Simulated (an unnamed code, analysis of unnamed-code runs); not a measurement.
# Migration in TeO2 (P4_12_12): V_O hop (2.6 Å), charge +2, part 2 of 2

How high is the barrier when O changes place in TeO2 (P4_12_12)? The case: V_O hop (2.6 Å), charge +2, in a cell of 48 host atoms with 1 O taken out.

unnamed code; plane-wave PAW DFT, LDA; nudged elastic band between two relaxed defect structures at fixed charge in a uniform background.

So far. Step 2 (Relaxation of the start point, charge +2): Among the atoms that came to bonding distance: O40–Te9 2.00 Å (from 2.68). Step 3 (Relaxation of the end point, charge +2): Among the atoms that came to bonding distance: Te13–O28 2.00 Å (from 2.68).

## (4) Nudged elastic band, charge +2

5 movable images are laid between the ends on a pair-potential path, which keeps atoms from colliding in the first guess. Each image feels the true force across the path and a spring force along it. The highest image is set to climb to the top of the path.

This step: plane-wave PAW DFT, LDA; nudged elastic band between two relaxed defect structures at fixed charge in a uniform background.

The input, qp2.neb/input.yaml:

```yaml
crystal:
  lattice:
    - [-4.74415802, 4.74415802, 7.37272066]
    - [4.74415802, -4.74415802, 7.37272066]
    - [4.74415802, 4.74415802, -7.37272066]
  atoms:
    - { symbol: Te, position: [0.24153649, 0.24249952, 0.98052527] }
    - { symbol: Te, position: [0.24728146, 0.74353188, 0.48763496] }
    - { symbol: Te, position: [0.76413553, 0.24676583, 0.49049003] }
    - { symbol: Te, position: [0.74001314, 0.73814607, 0.9763316] }
    - { symbol: Te, position: [0.12419693, 0.11149463, 0.49604314] }
    - { symbol: Te, position: [0.12028267, 0.63234762, 0.00346453] }
    - { symbol: Te, position: [0.6136089, 0.12980155, -0.00501825] }
    - { symbol: Te, position: [0.61363269, 0.63329807, 0.50058229] }
    - { symbol: Te, position: [0.33616952, 0.36439429, 0.50771374] }
    - { symbol: Te, position: [0.38357995, 0.8692505, 0.00290999] }
    - { symbol: Te, position: [0.88124007, 0.36539748, -0.00131333] }
    - { symbol: Te, position: [0.87973907, 0.87003593, 0.50290308] }
    - { symbol: Te, position: [0.00664913, 0.00533094, 0.01502447] }
    - { symbol: Te, position: [-0.00017909, 0.51730418, 0.50920746] }
    - { symbol: Te, position: [0.51225715, 0.00868165, 0.51411861] }
    - { symbol: Te, position: [0.51282092, 0.51126603, 0.02125819] }
    - { symbol: O, position: [0.07951307, 0.03248163, 0.81109923] }
    - { symbol: O, position: [0.0808187, 0.53440875, 0.31118727] }
    - { symbol: O, position: [0.57451977, 0.05688093, 0.31244713] }
    - { symbol: O, position: [0.58041822, 0.52123859, 0.78459323] }
    - { symbol: O, position: [0.47914403, 0.01763375, 0.69007633] }
    - { symbol: O, position: [0.47380026, 0.52264073, 0.19283588] }
    - { symbol: O, position: [0.97551851, 0.01636302, 0.19375942] }
    - { symbol: O, position: [0.98209216, 0.50762496, 0.68445624] }
    - { symbol: O, position: [0.21284075, 0.2735679, 0.79369129] }
    - { symbol: O, position: [0.21469521, 0.78157031, 0.30458123] }
    - { symbol: O, position: [0.70341667, 0.28866529, 0.30438246] }
    - { symbol: O, position: [0.7175406, 0.78655561, 0.80429847] }
    - { symbol: O, position: [0.40605331, 0.21270643, 0.57411193] }
    - { symbol: O, position: [0.42204494, 0.72391194, 0.07959499] }
    - { symbol: O, position: [0.90862042, 0.21213716, 0.06391084] }
    - { symbol: O, position: [0.91172114, 0.71586651, 0.57199919] }
    - { symbol: O, position: [0.22483066, 0.17076431, 0.21619098] }
    - { symbol: O, position: [0.22673114, 0.65413257, 0.69374603] }
    - { symbol: O, position: [0.72927767, 0.16132346, 0.69619948] }
    - { symbol: O, position: [0.73290064, 0.66122159, 0.20420457] }
    - { symbol: O, position: [0.04460358, 0.35301165, 0.9499606] }
    - { symbol: O, position: [0.04392034, 0.86075563, 0.45692774] }
    - { symbol: O, position: [0.54382045, 0.85036278, 0.95025581] }
    - { symbol: O, position: [0.1613339, 0.3309412, 0.53702913] }
    - { symbol: O, position: [0.15008575, 0.84016798, 0.04323202] }
    - { symbol: O, position: [0.64748181, 0.34167818, 0.04435803] }
    - { symbol: O, position: [0.65370326, 0.83988427, 0.54501677] }
    - { symbol: O, position: [0.39457003, 0.09265039, 0.92735819] }
    - { symbol: O, position: [0.39722493, 0.59376924, 0.43617764] }
    - { symbol: O, position: [0.90110912, 0.10229645, 0.43664264] }
    - { symbol: O, position: [0.89931433, 0.59579813, 0.92976453] }
total_charge: 2
basis:
  ecutwfc: 420
  xc_grid: 2
hamiltonian:
  xc: lda
kpoints:
  mp_grid: { grid: [1, 1, 1], shift: [0.25, 0.25, 0.25] }
scf:
  occupations: { method: fixed }
  max_iter: 60
output:
  forces: true
neb:
  images: 5
  f_tol: 0.05
  climbing: true
  initial_path: idpp
  max_iterations: 45
  order_check: true
  final_atoms:
    - { symbol: Te, position: [0.23766156, 0.23623529, 0.97575975] }
    - { symbol: Te, position: [0.24138405, 0.74289757, 0.48335936] }
    - { symbol: Te, position: [0.74328477, 0.2362376, 0.4792163] }
[... 5 atom lines left out ...]
    - { symbol: Te, position: [0.39837406, 0.38685798, 0.51307251] }
    - { symbol: Te, position: [0.38557826, 0.86426468, -0.00548577] }
[... 2 atom lines left out ...]
    - { symbol: Te, position: [-0.04681761, -0.04105288, -0.03275019] }
[... 5 atom lines left out ...]
    - { symbol: O, position: [0.59199451, 0.01714731, 0.29734064] }
    - { symbol: O, position: [0.58936044, 0.52386055, 0.79444929] }
[... 6 atom lines left out ...]
    - { symbol: O, position: [0.72771781, 0.27042051, 0.30142025] }
[... 1 atom line left out ...]
    - { symbol: O, position: [0.38695567, 0.19749267, 0.51380928] }
[... 3 atom lines left out ...]
    - { symbol: O, position: [0.52346166, 0.32588465, 0.41011183] }
[... 10 atom lines left out ...]
    - { symbol: O, position: [0.40562517, 0.09643333, 0.94664739] }
    - { symbol: O, position: [0.42220766, 0.60460756, 0.4698748] }
[... 1 atom line left out ...]
    - { symbol: O, position: [0.90635786, 0.59839414, 0.95469328] }
```

Started as:

```
dft run input.yaml --threads 8 --pin off --max-ram 14131MiB --backend cpu --events-out ev --progress --plain --runs-dir out
```

Numbers of over 12 decimals in the logs are rounded to 6 here.

The program printed:

```text
[...]
Warning: neb: disabling space-group detection — the band's intermediate images generally break the endpoint symmetry, so the full k-mesh is solved, and no spatial operation symmetrises the density, except that a semilocal band can use its path's symmetry [...]
[...]
parallel-image band execution: 5 concurrent image workers
NEB image 0
Crystal: 47 atoms, lattice volume = 663.752 Å³
Basis set: ecut = 420 eV, 13009 PW (Γ), exchange–correlation on 144×144×144 points (8 copies of the dense FFT grid, shifted against one another)
Bands: 267, of which v1, the nominal top of the filled ones, is band 220 counted from 1 (219 counted from 0)
Symmetry: 1 space group operations
k-points: 1
[...]
SCF iter   1: F=—  HF=-126437.224746 eV  |F-HF|=—  |Δ(HF+E_count)|=         —  Δρ=1.16e-2  dr2=1.14e0  ethr=1.77e-3  ⟨swp⟩=5.0  Hψ=904  notcnv=0  defer=45
[...]
SCF iter  11: F=-126436.838775 eV  HF=-126436.838775 eV  |F-HF|=9.90e-10  |Δ(HF+E_count)|=   5.41e-8  Δρ=1.30e-6  dr2=1.44e-8  ethr=2.27e-11  ⟨swp⟩=3.0  Hψ=888  notcnv=0
SCF 1 converged in 11 iterations: F = -126436.838775 eV  dr2 = 1.44e-8
[...]
NSCF: frozen V_eff on 1 k-points
NEB image 6
SCF iter   1: F=—  HF=-126437.224851 eV  |F-HF|=—  |Δ(HF+E_count)|=         —  Δρ=1.16e-2  dr2=1.14e0  ethr=1.77e-3  ⟨swp⟩=5.0  Hψ=903  notcnv=0  defer=45
[...]
SCF iter  11: F=-126436.838886 eV  HF=-126436.838886 eV  |F-HF|=9.75e-10  |Δ(HF+E_count)|=   5.35e-8  Δρ=1.30e-6  dr2=1.44e-8  ethr=2.27e-11  ⟨swp⟩=3.0  Hψ=886  notcnv=0
SCF 2 converged in 11 iterations: F = -126436.838886 eV  dr2 = 1.44e-8
[...]
NEB end point (image 0): max|allowed force component| = 1.375e-2 eV/Å (the criterion of neb.relax_end_points is 1.000e-2)
NEB end point (image 6): max|allowed force component| = 6.437e-3 eV/Å (the criterion of neb.relax_end_points is 1.000e-2)
NEB image 1
SCF iter   1: F=—  HF=-126436.442662 eV  |F-HF|=—  |Δ(HF+E_count)|=         —  Δρ=1.17e-2  dr2=1.18e0  ethr=1.77e-3  ⟨swp⟩=5.0  Hψ=904  notcnv=0  defer=45
[...]
SCF iter  11: F=-126436.049595 eV  HF=-126436.049595 eV  |F-HF|=4.31e-9  |Δ(HF+E_count)|=   9.23e-9  Δρ=1.81e-6  dr2=2.60e-8  ethr=2.27e-11  ⟨swp⟩=4.0  Hψ=724  notcnv=0
SCF 3 converged in 11 iterations: F = -126436.049595 eV  dr2 = 2.60e-8
NEB image 2
SCF iter   1: F=—  HF=-126435.884300 eV  |F-HF|=—  |Δ(HF+E_count)|=         —  Δρ=1.21e-2  dr2=1.42e0  ethr=1.77e-3  ⟨swp⟩=5.0  Hψ=903  notcnv=0  defer=45
[...]
SCF iter  11: F=-126435.421016 eV  HF=-126435.421016 eV  |F-HF|=3.21e-8  |Δ(HF+E_count)|=   2.85e-8  Δρ=2.86e-6  dr2=5.58e-8  ethr=2.27e-11  ⟨swp⟩=4.0  Hψ=803  notcnv=0
SCF 4 converged in 11 iterations: F = -126435.421016 eV  dr2 = 5.58e-8
NEB image 3
SCF iter   1: F=—  HF=-126435.872824 eV  |F-HF|=—  |Δ(HF+E_count)|=         —  Δρ=1.23e-2  dr2=1.51e0  ethr=1.77e-3  ⟨swp⟩=5.0  Hψ=901  notcnv=0  defer=45
[...]
SCF iter  11: F=-126435.375120 eV  HF=-126435.375120 eV  |F-HF|=2.08e-8  |Δ(HF+E_count)|=   1.84e-8  Δρ=2.44e-6  dr2=3.99e-8  ethr=2.27e-11  ⟨swp⟩=4.0  Hψ=790  notcnv=0
SCF 5 converged in 11 iterations: F = -126435.375120 eV  dr2 = 3.99e-8
NEB image 4
SCF iter   1: F=—  HF=-126436.246804 eV  |F-HF|=—  |Δ(HF+E_count)|=         —  Δρ=1.21e-2  dr2=1.39e0  ethr=1.77e-3  ⟨swp⟩=5.0  Hψ=905  notcnv=0  defer=45
[...]
SCF iter  11: F=-126435.783647 eV  HF=-126435.783647 eV  |F-HF|=5.72e-9  |Δ(HF+E_count)|=   1.07e-8  Δρ=1.93e-6  dr2=2.65e-8  ethr=2.27e-11  ⟨swp⟩=4.0  Hψ=724  notcnv=0
SCF 6 converged in 11 iterations: F = -126435.783647 eV  dr2 = 2.65e-8
NEB image 5
SCF iter   1: F=—  HF=-126436.843457 eV  |F-HF|=—  |Δ(HF+E_count)|=         —  Δρ=1.18e-2  dr2=1.24e0  ethr=1.77e-3  ⟨swp⟩=5.0  Hψ=903  notcnv=0  defer=45
[...]
SCF iter  11: F=-126436.428717 eV  HF=-126436.428717 eV  |F-HF|=3.91e-9  |Δ(HF+E_count)|=   7.06e-9  Δρ=1.95e-6  dr2=3.15e-8  ethr=2.27e-11  ⟨swp⟩=4.0  Hψ=724  notcnv=0
SCF 7 converged in 11 iterations: F = -126436.428717 eV  dr2 = 3.15e-8
NEB iter   1: max|band force component| = 1.792e0 eV/Å  barrier→ = 1.4637 eV  barrier← = 1.4638 eV  Δτ_max = 0.1982 Å  (77 SCF iters)
NEB image 1
[...]
SCF iter  11: F=-126436.475280 eV  HF=-126436.475280 eV  |F-HF|=4.12e-9  |Δ(HF+E_count)|=   1.19e-8  Δρ=1.35e-6  dr2=1.27e-8  ethr=2.27e-11  ⟨swp⟩=4.0  Hψ=724  notcnv=0
SCF 8 converged in 11 iterations: F = -126436.475280 eV  dr2 = 1.27e-8
NEB image 2
[...]
SCF iter  11: F=-126435.915358 eV  HF=-126435.915358 eV  |F-HF|=1.02e-10  |Δ(HF+E_count)|=   2.87e-8  Δρ=1.13e-6  dr2=9.17e-9  ethr=2.27e-11  ⟨swp⟩=3.0  Hψ=826  notcnv=0
SCF 9 converged in 11 iterations: F = -126435.915358 eV  dr2 = 9.17e-9
NEB image 3
[...]
SCF iter  11: F=-126435.917670 eV  HF=-126435.917670 eV  |F-HF|=4.22e-10  |Δ(HF+E_count)|=   2.91e-8  Δρ=1.05e-6  dr2=8.14e-9  ethr=2.27e-11  ⟨swp⟩=3.0  Hψ=830  notcnv=0
SCF 10 converged in 11 iterations: F = -126435.917670 eV  dr2 = 8.14e-9
NEB image 4
[...]
SCF iter  10: F=-126436.218606 eV  HF=-126436.218606 eV  |F-HF|=7.61e-8  |Δ(HF+E_count)|=   2.85e-8  Δρ=3.96e-6  dr2=9.61e-8  ethr=2.27e-11  ⟨swp⟩=4.0  Hψ=845  notcnv=0
SCF 11 converged in 10 iterations: F = -126436.218606 eV  dr2 = 9.61e-8
NEB image 5
[...]
SCF iter   9: F=-126436.639927 eV  HF=-126436.639927 eV  |F-HF|=2.21e-9  |Δ(HF+E_count)|=   3.70e-7  Δρ=3.35e-6  dr2=6.42e-8  ethr=2.27e-11  ⟨swp⟩=3.0  Hψ=997  notcnv=0
SCF 12 converged in 9 iterations: F = -126436.639927 eV  dr2 = 6.42e-8
NEB iter   2: max|band force component| = 8.875e-1 eV/Å  barrier→ = 0.9234 eV  barrier← = 0.9235 eV  Δτ_max = 0.2000 Å  (52 SCF iters)
NEB image 1
[...]
SCF iter  10: F=-126436.663222 eV  HF=-126436.663222 eV  |F-HF|=2.17e-8  |Δ(HF+E_count)|=   1.34e-8  Δρ=2.60e-6  dr2=4.63e-8  ethr=2.27e-11  ⟨swp⟩=4.0  Hψ=830  notcnv=0
SCF 13 converged in 10 iterations: F = -126436.663222 eV  dr2 = 4.63e-8
NEB image 2
[...]
SCF iter  10: F=-126436.098470 eV  HF=-126436.098470 eV  |F-HF|=6.57e-8  |Δ(HF+E_count)|=   1.79e-8  Δρ=3.80e-6  dr2=9.01e-8  ethr=2.27e-11  ⟨swp⟩=4.0  Hψ=821  notcnv=0
SCF 14 converged in 10 iterations: F = -126436.098470 eV  dr2 = 9.01e-8
NEB image 3
[...]
SCF iter  10: F=-126436.027542 eV  HF=-126436.027542 eV  |F-HF|=3.50e-8  |Δ(HF+E_count)|=   2.50e-9  Δρ=3.03e-6  dr2=5.93e-8  ethr=2.27e-11  ⟨swp⟩=4.0  Hψ=837  notcnv=0
[...]
SCF 88 converged in 10 iterations: F = -126436.520352 eV  dr2 = 5.40e-8
NEB point between images 5 and 6
[...]
SCF iter   9: F=-126436.798436 eV  HF=-126436.798436 eV  |F-HF|=4.99e-9  |Δ(HF+E_count)|=   1.93e-7  Δρ=3.72e-6  dr2=8.11e-8  ethr=2.27e-11  ⟨swp⟩=3.0  Hψ=979  notcnv=0
SCF 89 converged in 9 iterations: F = -126436.798436 eV  dr2 = 8.11e-8
NEB point between images 1 and 2
[...]
SCF iter   9: F=-126436.703568 eV  HF=-126436.703568 eV  |F-HF|=1.83e-8  |Δ(HF+E_count)|=   3.83e-9  Δρ=2.41e-6  dr2=3.62e-8  ethr=2.27e-11  ⟨swp⟩=4.0  Hψ=847  notcnv=0
SCF 90 converged in 9 iterations: F = -126436.703568 eV  dr2 = 3.62e-8
NEB point between images 1 and 2
[...]
SCF iter  10: F=-126436.479324 eV  HF=-126436.479324 eV  |F-HF|=3.24e-8  |Δ(HF+E_count)|=   1.24e-8  Δρ=3.50e-6  dr2=7.52e-8  ethr=2.27e-11  ⟨swp⟩=4.0  Hψ=849  notcnv=0
SCF 91 converged in 10 iterations: F = -126436.479324 eV  dr2 = 7.52e-8
NEB point between images 2 and 3
[...]
SCF iter   9: F=-126436.264159 eV  HF=-126436.264159 eV  |F-HF|=5.28e-8  |Δ(HF+E_count)|=   5.24e-8  Δρ=3.75e-6  dr2=9.37e-8  ethr=2.27e-11  ⟨swp⟩=4.0  Hψ=845  notcnv=0
SCF 92 converged in 9 iterations: F = -126436.264159 eV  dr2 = 9.37e-8
NEB point between images 2 and 3
[...]
SCF iter  11: F=-126436.161269 eV  HF=-126436.161269 eV  |F-HF|=1.46e-10  |Δ(HF+E_count)|=   2.30e-8  Δρ=1.15e-6  dr2=1.02e-8  ethr=2.27e-11  ⟨swp⟩=4.0  Hψ=803  notcnv=0
SCF 93 converged in 11 iterations: F = -126436.161269 eV  dr2 = 1.02e-8
NEB point between images 4 and 5
[...]
SCF iter   9: F=-126436.418551 eV  HF=-126436.418551 eV  |F-HF|=1.09e-9  |Δ(HF+E_count)|=   5.24e-8  Δρ=1.94e-6  dr2=2.38e-8  ethr=2.27e-11  ⟨swp⟩=3.0  Hψ=966  notcnv=0
SCF 94 converged in 9 iterations: F = -126436.418551 eV  dr2 = 2.38e-8
NEB point between images 4 and 5
[...]
SCF iter  11: F=-126436.624656 eV  HF=-126436.624656 eV  |F-HF|=1.43e-8  |Δ(HF+E_count)|=   1.25e-8  Δρ=1.96e-6  dr2=2.44e-8  ethr=2.27e-11  ⟨swp⟩=4.0  Hψ=741  notcnv=0
SCF 95 converged in 11 iterations: F = -126436.624656 eV  dr2 = 2.44e-8
NEB iter  12: max|band force component| = 3.937e-2 eV/Å  barrier→ = 0.6794 eV  barrier← = 0.6795 eV  CI = image 3  CI's point: of a kind that is not told: the force calls were inconclusive, a negative curvature could not be distinguished from the path's own, the only one lies far off the path, or fixed occupations may fill a level only in part  Δτ_max = 0.0000 Å  (374 SCF iters)
SCF converged after 7 iterations
Free energy (F): -126436.159395 eV
[...]
Internal energy: -126436.159395 eV  (E = F + TS)
E sigma→0 (E₀):  -126436.159395 eV
Fermi energy:    8.667894 eV
[...]
--- Forces (eV/Å), atoms counted from 1 ---
  atom   1  Te     0.00389141    -0.00908166    -0.00634340
  atom   2  Te    -0.00272964     0.00765749     0.00795848
  atom   3  Te    -0.01250393     0.00293150    -0.01028950
  [... 5 atoms left out ...]
  atom   9  Te     0.00535115    -0.00994539     0.00021134
  [... 3 atoms left out ...]
  atom  13  Te     0.00600059    -0.01394091     0.00794972
  [... 5 atoms left out ...]
  atom  19  O      0.01171167     0.00719043     0.00645569
  atom  20  O      0.00825446     0.00220618    -0.00057465
  [... 6 atoms left out ...]
  atom  27  O      0.00245021     0.00052197     0.00410993
  [... 1 atom left out ...]
  atom  29  O      0.00877553    -0.00849963    -0.01079318
  [... 3 atoms left out ...]
  atom  33  O      0.00048740    -0.00209128    -0.00032329
  [... 11 atoms left out ...]
  atom  45  O      0.00258149    -0.00988033    -0.01203024
  [... 2 atoms left out ...]
  max |Σ_I F_I| component: 1.39e-5 eV/Å
--- Band table (eV) ---
[...]
this run last wrote the band of iteration 12 to <dir>
--- NEB band (7 images, 12 band iterations, 883 SCF iterations) ---
  forward barrier  = 0.679380 eV
  backward barrier = 0.679491 eV
  climbing image's point = of a kind that is not told: the force calls were inconclusive, a negative curvature could not be distinguished from the path's own, the only one lies far off the path, or fixed occupations may fill a level only in part (lowest [...]
  energies are F+E_penalty+E_count in eV, relative to image 0
  image     s (Å)  Δ vs image 0  max|band force component| (eV/Å)
      0    0.0000      0.000000                                 —
      1    0.6615      0.062892                          1.860e-2
      2    1.3229      0.456613                          3.937e-2
  *   3    1.9843      0.679380                          2.955e-2
      4    2.6834      0.509709                          2.638e-2
      5    3.3825      0.126820                          2.553e-2
      6    4.0817     -0.000111                                 —
  climbing-image geometry (image 3):
  cell:  # Å, volume = 663.7523 Å³
    - [-4.74415802, 4.74415802, 7.37272066]
    - [4.74415802, -4.74415802, 7.37272066]
    - [4.74415802, 4.74415802, -7.37272066]
  atoms:
    - { symbol: Te, position: [0.243558, 0.238586, 0.984515] }
    - { symbol: Te, position: [0.242973, 0.740767, 0.485714] }
    - { symbol: Te, position: [0.755676, 0.233873, 0.485126] }
    - { symbol: Te, position: [0.747814, 0.732234, 0.977997] }
    - { symbol: Te, position: [0.136908, 0.140382, 0.517452] }
    - { symbol: Te, position: [0.127055, 0.629043, 0.005166] }
    - { symbol: Te, position: [0.615409, 0.133075, -0.002992] }
    - { symbol: Te, position: [0.615274, 0.633269, 0.484254] }
    - { symbol: Te, position: [0.358333, 0.385351, 0.508156] }
    - { symbol: Te, position: [0.385701, 0.865300, -0.003023] }
    - { symbol: Te, position: [0.885356, 0.364412, -0.000151] }
    - { symbol: Te, position: [0.883749, 0.869552, 0.497859] }
    - { symbol: Te, position: [-0.016060, -0.019892, -0.001548] }
    - { symbol: Te, position: [-0.002274, 0.507842, 0.513196] }
    - { symbol: Te, position: [0.501325, 0.015607, 0.514463] }
    - { symbol: Te, position: [0.504649, 0.505870, 0.009534] }
    - { symbol: O, position: [0.084969, 0.024395, 0.799362] }
    - { symbol: O, position: [0.093010, 0.520353, 0.303072] }
    - { symbol: O, position: [0.593044, 0.022061, 0.299893] }
    - { symbol: O, position: [0.606769, 0.508500, 0.739194] }
    - { symbol: O, position: [0.471478, 0.033229, 0.696094] }
    - { symbol: O, position: [0.469313, 0.533676, 0.193371] }
    - { symbol: O, position: [0.976085, 0.030382, 0.204388] }
    - { symbol: O, position: [0.966613, 0.523257, 0.693100] }
    - { symbol: O, position: [0.235784, 0.283992, 0.813973] }
    - { symbol: O, position: [0.236664, 0.773741, 0.310660] }
    - { symbol: O, position: [0.712674, 0.277776, 0.304701] }
    - { symbol: O, position: [0.766172, 0.804027, 0.831864] }
    - { symbol: O, position: [0.391391, 0.226992, 0.575169] }
    - { symbol: O, position: [0.398716, 0.707447, 0.053405] }
    - { symbol: O, position: [0.903363, 0.201426, 0.050275] }
    - { symbol: O, position: [0.890555, 0.709050, 0.550519] }
    - { symbol: O, position: [0.332991, 0.222613, 0.273101] }
    - { symbol: O, position: [0.210538, 0.667401, 0.690770] }
    - { symbol: O, position: [0.716650, 0.169404, 0.690989] }
    - { symbol: O, position: [0.717182, 0.663604, 0.179391] }
    - { symbol: O, position: [0.037135, 0.340553, 0.933295] }
    - { symbol: O, position: [0.037079, 0.837713, 0.432969] }
    - { symbol: O, position: [0.532868, 0.820416, 0.919770] }
    - { symbol: O, position: [0.145744, 0.348526, 0.555332] }
    - { symbol: O, position: [0.143967, 0.842347, 0.049826] }
    - { symbol: O, position: [0.647707, 0.350437, 0.060045] }
    - { symbol: O, position: [0.645517, 0.850321, 0.548638] }
    - { symbol: O, position: [0.401984, 0.092010, 0.940884] }
    - { symbol: O, position: [0.419270, 0.602100, 0.465879] }
    - { symbol: O, position: [0.915361, 0.110856, 0.466917] }
    - { symbol: O, position: [0.919880, 0.605957, 0.968494] }
```

It took 8.9 min on 8 threads of Arm Neoverse V2, shared host; peak memory 4.7 GiB.

Images along the path:

```csv
image,path (Å),energy (eV),"O33: x, y, z (Å)"
0,0.000,0.0000,"0.769, 1.282, 1.323"
1,0.661,0.0629,"0.803, 1.292, 1.398"
2,1.323,0.4566,"0.785, 1.477, 1.640"
3,1.984,0.6794,"0.772, 1.819, 2.083"
4,2.683,0.5097,"0.753, 2.276, 2.502"
5,3.383,0.1268,"0.812, 2.684, 2.897"
6,4.082,-0.0001,"1.008, 2.883, 3.238"
```

Numbers from this step:

```
free energy      : -126436.1594 eV
barrier forward  : 0.6794 eV
barrier backward : 0.6795 eV
end less start   : -1.11e-4 eV
hop length       : 2.508 Å
```

Track of the atom that was set to move:

```csv
image,x (Å),y (Å),z (Å),nearest neighbour,distance (Å)
0,0.769,1.282,1.323,Te,1.938
1,0.803,1.292,1.398,Te,1.966
2,0.785,1.477,1.64,Te,1.952
3,0.772,1.819,2.083,Te,1.859
4,0.753,2.276,2.502,Te,1.845
5,0.812,2.684,2.897,Te,1.871
6,1.008,2.883,3.238,Te,1.885
```

The band met its tolerance of 0.05 eV/Å after 12 iterations, with image 3 on top (the start counts as 0). O33, which moves farthest between the ends, has 2 Te at 1.94 to 2.03 Å nearest at the start and 1 Te at 1.86 Å at the top.

## (5) Summary of results

| Property | Result |
| --- | --- |
| barrier forward | 0.68 eV |
| barrier backward | 0.68 eV |
| end less start | 0.00 eV |
| hop length | 2.51 Å |
| band iterations, as the log counts them | 12 |

In words: The top of the band lies 0.68 eV above the start and 0.68 eV above the end. With an assumed prefactor of 1e13 per second it gives one hop a second along this one path at about 260 K; whether such hops link up through the crystal wasn't checked. No image-charge correction is applied; it largely cancels along a path if the charge stays localised alike. What this leaves open: one k-point off the zone centre stands for the whole zone; spin–orbit coupling, which can matter with heavy atoms, is left out.

[Logs are printed without paths, hosts, clocks, repeated set-up lines and the standing remarks that a program may print on its own settings, such as how far it seeks lower states.]

[Hosts, paths, dates, database ids (printed as entryN), source tags and the programs' standing remarks are cut or masked in the printed files.]
